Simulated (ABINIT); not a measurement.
Two runs on Ba2H3I (P-3m1).

Symmetry: P-3m1, No. 164, trigonal system. The conventional cell has a = 4.536 Å, b = 4.536 Å, c = 8.120 Å, α = 90.00°, β = 90.00°, γ = 120.00°. Ba has 7 H at 2.64 to 3.02 Å and 3 I at 3.66 Å nearest. H has 4 Ba at 2.64 to 2.67 Å nearest. H has 6 H at 2.87 Å and 6 Ba at 3.02 Å nearest. I has 6 Ba at 3.66 Å nearest. Farther neighbours and most contacts between anions are not listed.

```
Ba H I
1.0
     4.53640    0.00000    0.00000
    -2.26820    3.92864    0.00000
     0.00000    0.00000    8.11955
Ba H I
2 3 1
Direct
  0.66667 0.33333 0.68472
  0.33333 0.66667 0.31528
  0.66667 0.33333 0.35610
  0.33333 0.66667 0.64390
  0.00000 0.00000 0.50000
  0.00000 0.00000 0.00000
```

The cell and positions are those that the Materials Project relaxed with its own functionals (PBE, PBE+U or r2SCAN), kept fixed. Spin-orbit coupling is left out unless a run names it.

The first (ABINIT, G0W0 on LDA, norm-conserving files, 3×3×1 mesh, 110 bands, screening to 106.1 eV, Godby-Needs plasmon pole) moved the gap on the mesh from 2.31 eV to 3.91 eV.

**Question.** What gap does the second give (ABINIT, evGW on LDA, norm-conserving files, 3×3×1 mesh, 110 bands, screening to 106.1 eV, Godby-Needs plasmon pole, carried to self-consistency)?

4.51 eV, that is +0.60 eV from the first. Updating W too weakens the screening and widens the gap further.

A denser mesh or path gives a starting gap of 1.96 eV: the GW mesh misses a band edge, so its gaps are not the fundamental one.

The 3×3×1 mesh is coarse for this cell, which bears on the long-range parts of exchange and screening.

Measured cost of this study's runs, whether or not they are used above (ABINIT, LDA, Ba2H3I, 6 atoms, cutoff 31 Ha), all on 4 MPI ranks of Arm Neoverse V1, shared host:

| run | k-mesh | bands | screening cutoff | frequencies | runs | wall time |
| --- | --- | --- | --- | --- | --- | --- |
| SCF | 6×6×4 | – | – | – | 1 | 51 s |
| states at fixed density | 3×3×1 | 120 | – | – | 1 | 42 s |
| screening | 3×3×1 | 110 | 3.9 Ha | plasmon pole | 1 | 14 s |
| G0W0 self-energy | 3×3×1 | 110 | 3.9 Ha | plasmon pole | 1 | 9.3 s |
| screening, one cycle | 3×3×1 | 110 | 3.9 Ha | plasmon pole | 6 | 6.3 to 9.5 s each |
| evGW self-energy, one cycle | 3×3×1 | 110 | 3.9 Ha | plasmon pole | 3 | 38 s each |

Each time is that of one step. Some steps read the files of earlier runs, which need not all be listed here.

[Paths, hosts, dates, memory and timing lines, banners, echoed tables and standing remarks are left out of the program output.]

[Logs are printed without paths, hosts, clocks, repeated set-up lines and the standing remarks that a program may print on its own settings, such as how far it seeks lower states.]

[Runs of the session that timed out or met a known fault of the program may be left out.]

[Hosts, paths, dates, database ids (printed as entryN), source tags and the programs' standing remarks are cut or masked in the printed files.]

[G0W0 gaps are taken among the corrected bands and points alone; a level outside them can change the order at an edge.]

[Where the unnamed code stands beside ABINIT at settings called matched, ABINIT's density can come from a denser mesh and the files from another edition; pairs whose starting gaps differed by over 0.03 eV were left out, so agreement reads better than it is.]
